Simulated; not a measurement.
## K_Al in SrAl2S4 (Cccm): charge-transition levels and formation energies

Charge states of K_Al in SrAl2S4 (Cccm), set against the band edges. Model: a cell of 56 host atoms with 1 Al taken out and 1 K put in.

Program: an electronic-structure code. Level of theory: place-levels on PBEsol runs: charge-transition levels and formation energies with image-charge correction and potential alignment at the atomic sites. Results are calculated unless marked as measured.

### 1. Set-up

The cell holds 56 atoms: 8 Sr, 15 Al, 1 K and 32 S. Cell: a = 14.695 Å, b = 11.978 Å, c = 11.937 Å, α = 75.8°, β = 52.2°, γ = 52.0°. It derives from SrAl2S4 (space group Cccm). Nearest the centre at fractional (0.619, 0.381, 0.620): K12 at 0.00 Å, S31 at 2.25 Å, S54 at 2.27 Å, S48 at 2.27 Å, S28 at 2.29 Å, Al14 at 2.95 Å, Al15 at 2.98 Å, S26 at 3.71 Å.

Known beforehand: the electronic dielectric constant, (5.15, 4.65, 4.64), and the static one, (9.32, 8.46, 7.92), from a response run on this crystal (DFPT, PBEsol) at that run's own cell.

The cell's shortest repeat is 11.8 Å.

### 2. Charge states

Levels follow from differences of total energies between charge states, each relaxed by itself.

Each atom starts 0.05 Å or so off its site in a random direction: a symmetric start keeps its symmetry, and would miss off-centre moves and Jahn–Teller distortions. Forces are taken at one point at (¼, ¼, ¼). The cell holds 2 electrons more than the neutral one, with a uniform background that keeps it neutral on the whole.

The sampling was tested on the host first: at the k-points planned (1x1x1 shifted 0.25 0.25 0.25) its energy lies 0.001 eV an atom from the dense-mesh value, under the bound of 0.02 eV set for this test; that bounds the host's error, not the defect's.

One of the inputs; charge, spin and start change from state to state.

File qm2.relax/input.yaml:

```yaml
crystal:
  lattice:
    - [0.0, 10.36681709, 10.41477452]
    - [5.91708563, 0.0, 10.41477452]
    - [5.91708563, 10.36681709, 0.0]
  atoms:
    - { symbol: Sr, position: [0.375, 0.875, 0.125] }
    - { symbol: Sr, position: [0.375, 0.875, 0.625] }
    - { symbol: Sr, position: [0.875, 0.375, 0.125] }
    - { symbol: Sr, position: [0.875, 0.375, 0.625] }
[... 1 atom line left out ...]
    - { symbol: Sr, position: [0.125, 0.625, 0.875] }
    - { symbol: Sr, position: [0.625, 0.125, 0.375] }
    - { symbol: Sr, position: [0.625, 0.125, 0.875] }
[... 3 atom lines left out ...]
    - { symbol: Al, position: [0.61860939, 0.38139061, 0.61981368] }
[... 1 atom line left out ...]
    - { symbol: Al, position: [0.38139061, 0.61860939, 0.88018632] }
    - { symbol: Al, position: [0.88139061, 0.11860939, 0.38018632] }
[... 10 atom lines left out ...]
    - { symbol: S, position: [0.32363615, 0.67636385, 0.59106717] }
[... 1 atom line left out ...]
    - { symbol: S, position: [0.82363615, 0.17636385, 0.59106717] }
[... 1 atom line left out ...]
    - { symbol: S, position: [0.17636385, 0.82363615, 0.90893283] }
    - { symbol: S, position: [0.67636385, 0.32363615, 0.40893283] }
    - { symbol: S, position: [0.67636385, 0.32363615, 0.90893283] }
[... 10 atom lines left out ...]
    - { symbol: S, position: [0.91743096, 0.41743096, 0.33256904] }
[... 1 atom line left out ...]
    - { symbol: S, position: [0.08256904, 0.08256904, 0.16743096] }
[... 2 atom lines left out ...]
    - { symbol: S, position: [0.58256904, 0.58256904, 0.66743096] }
[... 3 atom lines left out ...]
    - { symbol: S, position: [0.58256904, 0.08256904, 0.66743096] }
[... 1 atom line left out ...]
    - { symbol: S, position: [0.41743096, 0.41743096, 0.83256904] }
    - { symbol: S, position: [0.91743096, 0.91743096, 0.33256904] }
    - { symbol: S, position: [0.91743096, 0.91743096, 0.83256904] }
  supercell: [1, 1, 1]
  defects: [{ substitution: { at: 11, symbol: K } }]
total_charge: -2
basis:
  ecutwfc: 420
  xc_grid: 2
hamiltonian:
  xc: pbesol
kpoints:
  mp_grid: { grid: [1, 1, 1], shift: [0.25, 0.25, 0.25] }
scf:
  occupations: { method: fixed }
  max_iter: 60
output:
  forces: true
  charged_corrections: { epsilon: [5.15, 4.65, 4.64], static_epsilon: [9.32, 8.46, 7.92] }
relax:
  f_tol: 0.02
  max_steps: 80
  random_displacement: { amplitude: 0.05, seed: 8575 }
checkpoint:
  write: "../qm2.relax.run"
  compress: false
  write_wavefunctions: true
  write_every: 100000
```

The run is started by

```
$ dft run input.yaml --threads 4 --pin off --max-ram 7536MiB --backend cpu --events-out ev --progress --plain --runs-dir out
```

Defect states can disperse in a cell of this size, so the energy is taken again at a 2×2×2 shifted mesh, on the relaxed structure.

The run of this state that the levels use, under PBEsol:

File qm2.point/input.yaml:

```yaml
crystal:
  checkpoint: "../qm2.relax.run"
  host: checkpoint
total_charge: -2
basis:
  ecutwfc: 420
  xc_grid: 2
hamiltonian:
  xc: pbesol
kpoints:
  mp_grid: { grid: [2, 2, 2], shift: [0.5, 0.5, 0.5] }
scf:
  occupations: { method: fermi_dirac, width: 0.01 }
  max_iter: 60
output:
  forces: true
  eigenvalues: true
  charged_corrections:
    epsilon: [5.15, 4.65, 4.64]
    static_epsilon: [9.32, 8.46, 7.92]
    defect_position: [0.618609, 0.381391, 0.619814]
  eigenstates: { localisation: true }
  populations: true
checkpoint:
  read: "../qm2.relax.run"
  write: "../qm2.point.run"
  compress: false
  write_wavefunctions: false
  write_every: 100000
```

Relaxations under PBEsol at one point at (¼, ¼, ¼); times on 4 threads of Arm Neoverse V1, shared host:

| charge | moment (μB) | occupations | outcome | steps | largest displacement against the far atoms (Å) | time |
| --- | --- | --- | --- | --- | --- | --- |
| −2 | 0 | fixed | converged | 10 | 0.69 | 99 s |
| −1 | 1 | fixed | converged | 13 | 0.95 | 6 min |
| 0 | 0 | fixed | not converged | 4 | - | 2.1 min |
| 0 | 0 | fermi-dirac | converged | 17 | 1.08 | 3.7 min |
| 0 | 2 | fixed | converged | 16 | 1.23 | 7.6 min |

Single points under PBEsol at a 2×2×2 shifted mesh; times on 4 threads of Arm Neoverse V1, shared host:

| charge | moment (μB) | occupations | outcome | time |
| --- | --- | --- | --- | --- |
| −2 | 0 | fermi-dirac | converged | 81 s |
| −1 | 1 | fermi-dirac | converged | 3 min |
| 0 | 0 | fermi-dirac | converged | 84 s |
| 0 | 2 | fermi-dirac | converged | 3.6 min |

Distances (Å) from K12 to the nearest atoms after relaxation with PBEsol:

| charge | moment (μB) | 1. | 2. | 3. | 4. | 5. | 6. |
| --- | --- | --- | --- | --- | --- | --- | --- |
| −2 | 0 | S 2.64 | S 2.81 | S 2.82 | Al 3.03 | S 3.05 | S 3.12 |
| −1 | 1 | S 2.65 | S 2.74 | S 2.97 | S 3.06 | S 3.13 | Al 3.17 |
| 0 | 0 | S 2.73 | S 2.86 | S 2.89 | S 3.00 | S 3.04 | Al 3.22 |
| 0 | 2 | S 2.70 | S 2.80 | S 3.01 | S 3.06 | S 3.19 | S 3.24 |

### 3. Placing the levels, PBEsol

A charged cell interacts with its images and the background, and its potential has another zero than the host's. place-levels removes the first by a point-charge model, screened by the static dielectric constant since the ions have relaxed around the charge, and the second by comparing potentials at atoms far from the defect.

The host is a run of the defect-free crystal in the same cutoffs, grids and k-points, so that basis and sampling errors cancel in part in the differences. Its band edges come from a run of the primitive cell that searches the zone for them. The host is run in a cell of 28 atoms on a matching mesh. Chemical potentials are energies per atom of Al (fcc) and K (bcc), run with the same functional and cutoff.

File levels.point.yaml:

```yaml
host:
  run: host.point.run
  levels_from: { run: edges.point.run }
states: [qm2.point.run, qm1_M1.point.run, q0.point.run, q0_M2.point.run]
geometry_from:
  qm2.point.run: qm2.relax.run
  qm1_M1.point.run: qm1_M1.relax.run
  q0.point.run: q0.relax_smeared.run
  q0_M2.point.run: q0_M2.relax.run
  host.point.run: host.relax.run
chemical_potentials:
  Al:
    energy: -524.553864
    dataset: <sha256 of the dataset>
  K:
    energy: -1516.029766
    dataset: <sha256 of the dataset>
epsilon: [5.15, 4.65, 4.64]
static_epsilon: [9.32, 8.46, 7.92]
vertical:
  - { from: qm2.point.run, to: qm2.point_neutral.run }
  - { from: qm1_M1.point.run, to: qm1_M1.point_neutral.run }
```

The run is started by

```
$ dft place-levels levels.point.yaml -- --threads 4 --pin off --max-ram 7536MiB
```

Numbers of over 12 decimals in the logs are rounded to 6 here.

The log of the run:

```text
[... repeated set-up lines and file paths are left out, and long positions are rounded to six places ...]
(0/-1) 1.023 eV above the valence edge, 2.777 eV under the conduction edge
(-1/-2) 1.431 eV above the valence edge, 2.370 eV under the conduction edge
formation energy of charge 0: +4.272 eV with the Fermi level at the valence edge
formation energy of charge -1: +5.295 eV with the Fermi level at the valence edge
formation energy of charge -2: +6.725 eV with the Fermi level at the valence edge
vertical -2 to 0: no energy, since no alignment is typed
  the change from vertical[0].from (qm2.point.run) to vertical[0].to (qm2.point_neutral.run): by its potential at epsilon [5.15, 4.65, 4.64] it stands at 0.679 0.317 0.729, with an rms radius of about 4.3 Å (2.3 2.3 2.9 Å across the planes of the cell's [...]
vertical -1 to 0: no energy, since no alignment is typed
  the change from vertical[1].from (qm1_M1.point.run) to vertical[1].to (qm1_M1.point_neutral.run): by its potential at epsilon [5.15, 4.65, 4.64] it stands at 0.684 0.330 0.790, with an rms radius of about 4.1 Å (2.3 2.1 2.6 Å across the planes of the cell's [...]
  edges by pbesol of host.levels_from (edges.point.run), its mesh sampled to repeats of 31.24 Å (the valence edge +0.086 eV and the conduction edge -0.172 eV from those of the host's own run), gap 3.800 eV; the host is sampled to repeats of 23.87 Å
  the defect's cells are sampled to repeats of 23.87 Å, like sampling
  charge 0: +0.000 eV for its dipole among its images, +0.000 omitted
  charge -1: -65711.5111 eV with its correction of +0.165 eV, at epsilon [9.32, 8.46, 7.92], aligned at sites: +0.0582 eV, mean over 19 atomic sites at or beyond 5.92 Å from the host's site at [0.6187, 0.3811, 0.6199] by the defect at [0.6186, 0.3814, [...]
  charge -2: -65705.6385 eV with its correction of +0.749 eV, at epsilon [9.32, 8.46, 7.92], aligned at sites: +0.0717 eV, mean over 19 atomic sites at or beyond 5.92 Å from the host's site at [0.6187, 0.3811, 0.6199] by the defect at [0.6186, 0.3814, [...]
  charge 0: states[3] (q0_M2.point.run) stands 0.269 eV higher, with a moment of 2.00 μB against 0.00
  of states[2] (q0.point.run): its displacements don't fall off away from the defect: farther atoms stand 0.049 Å off the host's places. [...]
  of states[1] (qm1_M1.point.run): it parts from the run at its places by a charge that spreads by about 2.6 Å along one vector (1.6 Å or more is wide), by its potential at epsilon [5.15, 4.65, 4.64], taken for that of held ions (one typed too small widens [...]
  of states[0] (qm2.point.run): it parts from the run at its places by a charge that spreads by about 2.9 Å along one vector (1.6 Å or more is wide), by its potential at epsilon [5.15, 4.65, 4.64], taken for that of held ions (one typed too small widens it), [...]
  of states[3] (q0_M2.point.run): its displacements don't fall off away from the defect: farther atoms stand 0.035 Å off the host's places. [...]
  of vertical[0].from (qm2.point.run): its displacements don't fall off away from the defect: farther atoms stand 0.033 Å off the host's places. [...]
  vertical[0].to (qm2.point_neutral.run): levels filled in part (TS 0.017 eV): its energy is of no whole electron's
  of vertical[0].to (qm2.point_neutral.run): its displacements don't fall off away from the defect: farther atoms stand 0.033 Å off the host's places. [...]
  of vertical[1].from (qm1_M1.point.run): its displacements don't fall off away from the defect: farther atoms stand 0.036 Å off the host's places. [...]
  vertical[1].to (qm1_M1.point_neutral.run): levels filled in part (TS 0.001 eV): its energy is of no whole electron's
  of vertical[1].to (qm1_M1.point_neutral.run): its displacements don't fall off away from the defect: farther atoms stand 0.036 Å off the host's places. [...]
```

The job ended after 0.4 s (4 threads of Arm Neoverse V1, shared host).

Under PBEsol the gap is 3.80 eV, (0/−1) 1.02, (−1/−2) 1.43 eV.

Levels between the charges placed, in eV above the valence top:

|  | gap (eV) | (0/−1) | (−1/−2) |
| --- | --- | --- | --- |
| PBEsol | 3.80 | 1.02 | 1.43 |

Corrections by state:

| charge | moment (μB) | image terms and alignment (eV) | band filling (eV) | ε used | over the lowest of its charge, as the program ranks them, band filling apart (eV) |
| --- | --- | --- | --- | --- | --- |
| 0 | 0.0 | 0.000 | - | - | 0.000 |
| −1 | 1.0 | 0.165 | - | principal values (7.92, 8.46, 9.32) | 0.000 |
| −2 | 0.0 | 0.749 | - | principal values (7.92, 8.46, 9.32) | 0.000 |
| 0 | 2.0 | 0.000 | - | - | 0.269 |

The charged structures listed were also run neutral, and place-levels reads from each pair, by the potential or the spins, how wide the charge is by which they differ; that can be the carrier of either run.

| charge | rms radius (Å) | spread where it is widest against the cell (Å) | wide from (Å) | reading |
| --- | --- | --- | --- | --- |
| −1 | 4.1 | 2.62 | 1.60 | wide |
| −2 | 4.3 | 2.85 | 1.60 | wide |

The neutral runs of these pairs need not share the spin of the lowest neutral state, and very wide values only mean spread over the cell.

From the program's caveats on the states, each cut to its opening words:

- charge 0: its displacements don't fall off away from the defect: farther atoms stand 0.049 Å off the host's places
- charge −1 (1 μB): it parts from the run at its places by a charge that spreads by about 2.6 Å along one vector (1.6 Å or more is wide), by its potential at epsilon [5.15, 4.65, [...]
- charge −1 (1 μB): its displacements don't fall off away from the defect: farther atoms stand 0.036 Å off the host's places
- charge −2: it parts from the run at its places by a charge that spreads by about 2.9 Å along one vector (1.6 Å or more is wide), by its potential at epsilon [5.15, 4.65, [...]
- charge −2: its displacements don't fall off away from the defect: farther atoms stand 0.033 Å off the host's places
- charge 0 (2 μB): its displacements don't fall off away from the defect: farther atoms stand 0.035 Å off the host's places

Chemical potentials of the elements' reference phases, run alike. Formation energy by charge state (elemental references; gap 3.80 eV):

| charge | at valence top (eV) | at conduction bottom (eV) | correction included (eV) |
| --- | --- | --- | --- |
| 0 | 4.27 | 4.27 | 0.00 |
| −1 | 5.29 | 1.49 | 0.17 |
| −2 | 6.73 | -0.88 | 0.75 |

(Fermi level (eV), lowest formation energy (eV)): (0.00, 4.27), (0.35, 4.27), (0.69, 4.27), (1.04, 4.26), (1.38, 3.91), (1.73, 3.27), (2.07, 2.58), (2.42, 1.89), (2.76, 1.20), (3.11, 0.51), (3.45, -0.18), (3.80, -0.88)

### 4. place-levels, LDA

LDA on the same structure is run to see how far the result rests on the functional, though not on the errors that semilocal functionals share; the sampling changes too, to one point at (¼, ¼, ¼), so differences hold both changes.

File qm2.lda/input.yaml:

```yaml
crystal:
  checkpoint: "../qm2.relax.run"
  host: checkpoint
total_charge: -2
basis:
  ecutwfc: 420
  xc_grid: 2
hamiltonian:
  xc: lda
kpoints:
  mp_grid: { grid: [1, 1, 1], shift: [0.25, 0.25, 0.25] }
scf:
  occupations: { method: fermi_dirac, width: 0.01 }
  max_iter: 60
output:
  forces: true
  eigenvalues: true
  charged_corrections:
    epsilon: [5.15, 4.65, 4.64]
    static_epsilon: [9.32, 8.46, 7.92]
    defect_position: [0.618609, 0.381391, 0.619814]
checkpoint:
  write: "../qm2.lda.run"
  compress: false
  write_wavefunctions: false
  write_every: 100000
```

Elapsed: 17 s, on 4 threads; peak memory 1.7 GiB; 65 s of CPU time.

File levels.lda.yaml:

```yaml
host:
  run: host.lda.run
  levels_from: { run: edges.lda.run }
states: [qm2.lda.run, qm1_M1.lda.run, q0.lda.run, q0_M2.lda.run]
geometry_from:
  qm2.lda.run: qm2.relax.run
  qm1_M1.lda.run: qm1_M1.relax.run
  q0.lda.run: q0.relax_smeared.run
  q0_M2.lda.run: q0_M2.relax.run
  host.lda.run: host.relax.run
chemical_potentials:
  Al:
    energy: -512.883432
    dataset: <sha256 of the dataset>
  K:
    energy: -1496.252767
    dataset: <sha256 of the dataset>
```

The run is started by

```
$ dft place-levels levels.lda.yaml -- --threads 4 --pin off --max-ram 7536MiB
```

The log of the run:

```text
(0/-1) 1.033 eV above the valence edge, 2.639 eV under the conduction edge
(-1/-2) 1.390 eV above the valence edge, 2.282 eV under the conduction edge
formation energy of charge 0: +4.013 eV with the Fermi level at the valence edge
formation energy of charge -1: +5.045 eV with the Fermi level at the valence edge
formation energy of charge -2: +6.435 eV with the Fermi level at the valence edge
  edges by lda of host.levels_from (edges.lda.run), its mesh sampled to repeats of 31.24 Å (the valence edge +0.118 eV and the conduction edge -0.170 eV from those of the host's own run), gap 3.672 eV; the host is sampled to repeats of 11.94 Å
[... the lines on each state left out ...]
```

Wall time 0.25 s (4 threads).

Under LDA the gap is 3.67 eV, (0/−1) 1.03, (−1/−2) 1.39 eV; the stage before (PBEsol, at other k-points) gave a gap of 3.80 eV and levels within 0.04 eV of these.

### 5. Another choice

A choice is tested by changing it alone.

levels.try1.yaml is levels.point.yaml with these lines changed:

```diff
-epsilon: [5.15, 4.65, 4.64]
-static_epsilon: [9.32, 8.46, 7.92]
+epsilon: 6.39
+static_epsilon: 11.37
```

The run is started by

```
$ dft place-levels levels.try1.yaml -- --threads 4 --pin off --max-ram 7536MiB
```

The log of the run:

```text
(0/-1) 0.989 eV above the valence edge, 2.811 eV under the conduction edge
(-1/-2) 1.330 eV above the valence edge, 2.471 eV under the conduction edge
formation energy of charge 0: +4.272 eV with the Fermi level at the valence edge
formation energy of charge -1: +5.261 eV with the Fermi level at the valence edge
formation energy of charge -2: +6.590 eV with the Fermi level at the valence edge
vertical -2 to 0: no energy, since no alignment is typed
vertical -1 to 0: no energy, since no alignment is typed
[...]
[... the lines on each state left out ...]
```

The job ended after 0.39 s (4 threads of Arm Neoverse V1, shared host).

The change: single dielectric constants in place of the tensors, a third over their means.

Levels in eV above the valence top; the changed ones are not the defect's:

|  | gap (eV) | (0/−1) | (−1/−2) |
| --- | --- | --- | --- |
| changed | 3.80 | 0.99 | 1.33 |
| as set up | 3.80 | 1.02 | 1.43 |

The largest shift is 0.10 eV.

### 6. Cost and result

Levels between neighbouring charges, in eV above each run's own valence top:

|  | gap (eV) | (0/−1) | (−1/−2) | CPU time a state at this stage (restarts are quicker than cold starts) |
| --- | --- | --- | --- | --- |
| PBEsol, 2×2×2 shifted mesh | 3.80 | 1.02 | 1.43 | 8.8 min |
| LDA on PBEsol structures, (¼, ¼, ¼) | 3.67 | 1.03 | 1.39 | 2.2 min |

### 7. What came out

| Item | Value |
| --- | --- |
| gap of the host | 3.80 eV (PBEsol) |
| level (0/minus 1) | 1.02 eV above the valence top |
| level (minus 1/minus 2) | 1.43 eV above the valence top |
| lowest of the charges placed, just above the valence top (0.02 eV) | 0 |
| lowest of the charges placed, just below the conduction bottom (0.02 eV) | −2 |
| lowest formation energy at mid-gap of the charges run, elemental references | 2.93 eV |

Of the charges placed (−2, −1 and 0), the lowest changes at 1.02 eV (0/−1) and 1.43 eV (−1/−2) above the valence top, in a gap of 3.80 eV. Charges above 0 and below −2 were not placed, so these runs say nothing of levels that involve them. States placed: 0 at 0 μB and 2 μB; −1 at 1 μB; −2 at 0 μB. Other spin states or structures, where not listed, weren't placed. At charge −1 and 0 the atom put in ends up to 1.2 Å from its starting place, so the name tells the start alone and the levels can join different sites. K is taken at its element; compounds, which aren't counted here, bound the chemical potentials and would shift these formation energies. Limits: PBEsol makes the gap too small and tends to spread out bound carriers.

[Logs are printed without paths, hosts, clocks, repeated set-up lines and the standing remarks that a program may print on its own settings, such as how far it seeks lower states.]

[Hosts, paths, dates, database ids (printed as entryN), source tags and the programs' standing remarks are cut or masked in the printed files.]

[Where a table of states has a column of steps, it counts the stored structures, which are thinned; the runs took as many ionic steps or more.]

[A defect's name tells the site on which it was built; relaxed atoms can leave that site.]

[For some hosts the program warned that the k-mesh of the response run may be too coarse for force constants and the static dielectric constant; such warnings are not shown here.]
